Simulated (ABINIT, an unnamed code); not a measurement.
## LaBiS2O (P4/nmm): G0W0 on several meshes in ABINIT

Aim: the GW shift of LaBiS2O (P4/nmm) against the k mesh.

Calculated with ABINIT 10.8.3; PBEsol and many-body steps on it, plane waves.

This is a report of a sequence of runs, with most program output left out.

## Step 1: The structure

It takes space group P4/nmm (No. 129, tetragonal). The conventional cell has a = 4.055 Å, b = 4.055 Å, c = 14.173 Å, α = 90.00°, β = 90.00°, γ = 90.00°. La has 4 O at 2.38 Å and 4 S at 3.21 Å nearest. Nearest to Bi lie 5 S at 2.52 to 2.88 Å. Nearest to S lie 4 Bi at 2.88 Å. S has 1 Bi at 2.52 Å and 4 La at 3.21 Å nearest. O has 4 La at 2.38 Å nearest. Farther neighbours and most contacts between anions are not listed.

The cell and positions are those that the Materials Project relaxed with its own functionals (PBE, PBE+U or r2SCAN), kept fixed. Spin-orbit coupling is left out unless a step names it.

## Step 2: Empty states on the mesh, 4×4×1 mesh, 253 bands

This step: ABINIT 10.8.3; DFT, PBEsol, plane waves, norm-conserving pseudopotentials.

The sums over transitions need many empty states on a uniform mesh; this step solves for them.

File run.abi:

```
acell 3*1.0 Angstrom
rprim 
  4.055497000000 0.000000000000 0.000000000000
  0.000000000000 4.055497000000 0.000000000000
  0.000000000000 0.000000000000 14.173265000000
ntypat 4
znucl 57 83 16 8
natom 10
typat 1 1 2 2 3 3 3 3 4 4
xred 
  0.500000000000 0.000000000000 0.587742000000
  0.000000000000 0.500000000000 0.412258000000
  0.000000000000 0.500000000000 0.867775000000
  0.500000000000 0.000000000000 0.132225000000
  0.500000000000 0.000000000000 0.890020000000
  0.000000000000 0.500000000000 0.109980000000
  0.000000000000 0.500000000000 0.690201000000
  0.500000000000 0.000000000000 0.309799000000
  0.000000000000 0.000000000000 0.500000000000
  0.500000000000 0.500000000000 0.500000000000
pp_dirpath "pseudos"
pseudos "La.upf, Bi.upf, S.upf, O.upf"
ecut 50
ngkpt 4 4 1
nshiftk 1
shiftk 0 0 0
kptopt 1
chksymbreak 0
iscf -2
irdden 1
istwfk *1
nband 253
nbdbuf 22
tolwfr 1e-09
nstep 60
prtvol 0
indata_prefix "in"
outdata_prefix "out"
tmpdata_prefix "tmp"
```

Started as:

```bash
$ OMP_NUM_THREADS=1 mpirun -n 4 abinit run.abi > log
```

The job ended after 11 min (4 MPI ranks of Arm Neoverse V2, shared host; peak memory 1.2 GiB; 45 min of CPU time).

This step gave:

```yaml
gap: 0.8512 eV
k_of_the_valence_top: 0.5, 0, 0
k_of_the_conduction_bottom: 0.5, 0, 0
least_direct_gap: 0.8512 eV
k_points_computed: 6
lowest_point_of_the_top_converged_band_above_the_valence_top: 40.85 eV
```

On this mesh the gap is 0.851 eV.

The density comes from a self-consistent run that is not shown.

## Step 3: Screening, 4×4×1 mesh, 120 bands, screening to 98 eV

The RPA dielectric matrix is built and inverted for each q.

This step: RPA screening on PBEsol, plane waves, norm-conserving pseudopotentials.

run.abi, as its differences from that of step 2:

```diff
@@ -28,10 +28,11 @@
 chksymbreak 0
-iscf -2
-irdden 1
 istwfk *1
-nband 253
-nbdbuf 22
-tolwfr 1e-09
-nstep 60
-prtvol 0
+occopt 1
+irdwfk 1
+optdriver 3
+nband 120
+ecuteps 3.6
+inclvkb 2
+awtr 1
+symchi 1
 indata_prefix "in"
```

Run time: 4.8 min. Hardware: 4 MPI ranks; peak memory 6 GiB.

Numbers from this step:

| Property | Result |
| --- | --- |
| ε∞ with local fields, on this mesh, along the program's q direction | 25.01 |
| the same without local fields | 27.40 |
| plasma frequency | 22.82 eV |
| plane waves in the screening matrix | 523 |

Local fields lower ε∞ by 9 %. On a Γ-centred mesh this coarse the value itself is usually too large, while a short band sum pulls it down.

## Step 4: 4×4×1

The self-energy is evaluated for the states that the input lists, and the levels follow from it, in one-shot runs by the linearised quasiparticle equation.

This step: G0W0 on PBEsol, plane waves, norm-conserving pseudopotentials.

run.abi, as its differences from that of step 3:

```diff
@@ -31,8 +31,17 @@
 irdwfk 1
-optdriver 3
+optdriver 4
 nband 120
+gwcalctyp 0
+ecutsigx 50
+symsigma 1
+nkptgw 2
+kptgw 
+  0.5000000000 0.0000000000 0.0000000000
+  0.0000000000 0.0000000000 0.0000000000
+bdgw 
+  43 46
+  43 46
 ecuteps 3.6
-inclvkb 2
-awtr 1
-symchi 1
+irdscr 1
+ppmodel 1
 indata_prefix "in"
```

It took 34 s on 4 MPI ranks; peak memory 3.7 GiB; 2.2 min of CPU time.

Numbers from this step:

* G0W0 gap on the points computed: 0.9960 eV
* starting gap on the mesh: 0.8512 eV
* k of the valence top: 0.5, 0, 0
* k of the conduction bottom: 0.5, 0, 0
* Z at the valence top: 0.78
* Z at the conduction bottom: 0.799
* least direct G0W0 gap on the computed points: 0.9960 eV

The gap on the mesh goes from 0.85 eV to 1.00 eV, a correction of +0.14 eV.

## Step 5: Empty states on the mesh, 2×2×1 mesh, 132 bands

This step: DFT, PBEsol, plane waves, norm-conserving pseudopotentials.

run.abi, as its differences from that of step 4:

```diff
@@ -23,3 +23,3 @@
 ecut 50
-ngkpt 4 4 1
+ngkpt 2 2 1
 nshiftk 1
@@ -28,20 +28,10 @@
 chksymbreak 0
+iscf -2
+irdden 1
 istwfk *1
-occopt 1
-irdwfk 1
-optdriver 4
-nband 120
-gwcalctyp 0
-ecutsigx 50
-symsigma 1
-nkptgw 2
-kptgw 
-  0.5000000000 0.0000000000 0.0000000000
-  0.0000000000 0.0000000000 0.0000000000
-bdgw 
-  43 46
-  43 46
-ecuteps 3.6
-irdscr 1
-ppmodel 1
+nband 132
+nbdbuf 12
+tolwfr 1e-09
+nstep 60
+prtvol 0
 indata_prefix "in"
```

Started as:

```bash
$ OMP_NUM_THREADS=1 mpirun -n 3 abinit run.abi > log
```

The job ended after 2.6 min (3 MPI ranks; peak memory 0.57 GiB; 7.8 min of CPU time).

Numbers from this step:

```yaml
gap: 0.8512 eV
k_of_the_valence_top: 0.5, 0, 0
k_of_the_conduction_bottom: 0.5, 0, 0
least_direct_gap: 0.8512 eV
k_points_computed: 3
lowest_point_of_the_top_converged_band_above_the_valence_top: 19.43 eV
```

On this mesh the gap is 0.851 eV.

## Step 6: Screening, 2×2×1 mesh, 120 bands, screening to 98 eV

This step: RPA screening on PBEsol, plane waves, norm-conserving pseudopotentials.

run.abi, as its differences from that of step 5:

```diff
@@ -28,10 +28,11 @@
 chksymbreak 0
-iscf -2
-irdden 1
 istwfk *1
-nband 132
-nbdbuf 12
-tolwfr 1e-09
-nstep 60
-prtvol 0
+occopt 1
+irdwfk 1
+optdriver 3
+nband 120
+ecuteps 3.6
+inclvkb 2
+awtr 1
+symchi 1
 indata_prefix "in"
```

Started as:

```bash
$ OMP_NUM_THREADS=1 mpirun -n 4 abinit run.abi > log
```

Elapsed: 1.8 min, on 4 MPI ranks; peak memory 4.2 GiB.

Numbers from this step:

| Quantity | Value |
| --- | --- |
| ε∞ with local fields, on this mesh, along the program's q direction | 67.57 |
| the same without local fields | 82.33 |
| plasma frequency | 22.82 eV |
| plane waves in the screening matrix | 523 |

## Step 7: 2×2×1

This step: G0W0 on PBEsol, plane waves, norm-conserving pseudopotentials.

run.abi, as its differences from that of step 6:

```diff
@@ -31,8 +31,17 @@
 irdwfk 1
-optdriver 3
+optdriver 4
 nband 120
+gwcalctyp 0
+ecutsigx 50
+symsigma 1
+nkptgw 2
+kptgw 
+  0.5000000000 0.0000000000 0.0000000000
+  0.0000000000 0.0000000000 0.0000000000
+bdgw 
+  43 46
+  43 46
 ecuteps 3.6
-inclvkb 2
-awtr 1
-symchi 1
+irdscr 1
+ppmodel 1
 indata_prefix "in"
```

It took 20 s on 4 MPI ranks; peak memory 2.3 GiB.

Numbers from this step:

```
G0W0 gap on the points computed              : 1.044 eV
starting gap on the mesh                     : 0.8512 eV
k of the valence top                         : 0.5, 0, 0
k of the conduction bottom                   : 0.5, 0, 0
Z at the valence top                         : 0.773
Z at the conduction bottom                   : 0.788
least direct G0W0 gap on the computed points : 1.044 eV
```

Against G0W0 in ABINIT (4×4×1 mesh, 120 bands, screening to 98 eV, Godby-Needs plasmon pole), the gap moves by +0.048 eV.

## Step 8: The runs together

Times are wall times on 4 MPI ranks of Arm Neoverse V2, shared host, good to a factor of about two. A run's time includes the screening step that it read.

| run | mesh | bands | screening cutoff (eV) | DFT gap (eV) | gap on the mesh (eV) | direct (eV) | ε∞ used | time |
| --- | --- | --- | --- | --- | --- | --- | --- | --- |
| 4×4×1 | 4×4×1 | 120 | 98 | 0.851 | 0.996 | 0.996 | 25.01 | 5.4 min |
| 2×2×1 | 2×2×1 | 120 | 98 | 0.851 | 1.044 | 1.044 | 67.57 | 2.2 min |

## Step 9: Summary of results

| Quantity | Value |
| --- | --- |
| 4×4×1 | 0.996 eV |
| 2×2×1 | 1.044 eV |
| known limits | not at the basis limit; exchange with frozen shells missing; mesh may overstate the screening; no spin-orbit coupling; coarse k mesh |

2×2×1: +0.048 eV against 4×4×1. Bands and cutoff are finite, so the gap is not at the basis limit. The miss can reach some tenths of an eV and take either sign; the mesh is an error of its own. In the G0W0 runs levels were corrected at 2 k points alone, so a gap called «on the mesh» is the least over those, and an edge elsewhere would be missed. The 4×4×1 mesh is coarse for this cell, which bears on the long-range parts of exchange and screening. Where an edge is built on 6p states of lead, bismuth or thallium, scalar-relativistic gaps usually stand too wide, by a few tenths to over one eV. The norm-conserving file of at least one element keeps a d shell over frozen s and p shells of the same row. Exchange with those shells is missing from the self-energy, an error of 0.3 to 0.9 eV in cases checked, whose sign depends on which edge lies on those atoms. The RPA ε∞ on this mesh reaches over 25; with a narrow direct gap a coarse mesh can overstate it, and the correction is then too small. The many-body steps are scalar-relativistic: spin-orbit coupling is not in them.

[Paths, hosts, dates, memory and timing lines, banners, echoed tables and standing remarks are left out of the program output.]

[Logs are printed without paths, hosts, clocks, repeated set-up lines and the standing remarks that a program may print on its own settings, such as how far it seeks lower states.]

[Runs of the session that timed out or met a known fault of the program may be left out.]

[Hosts, paths, dates, database ids (printed as entryN), source tags and the programs' standing remarks are cut or masked in the printed files.]

[G0W0 gaps are taken among the corrected bands and points alone; a level outside them can change the order at an edge.]

[Where the unnamed code stands beside ABINIT at settings called matched, ABINIT's density can come from a denser mesh and the files from another edition; pairs whose starting gaps differed by over 0.03 eV were left out, so agreement reads better than it is.]
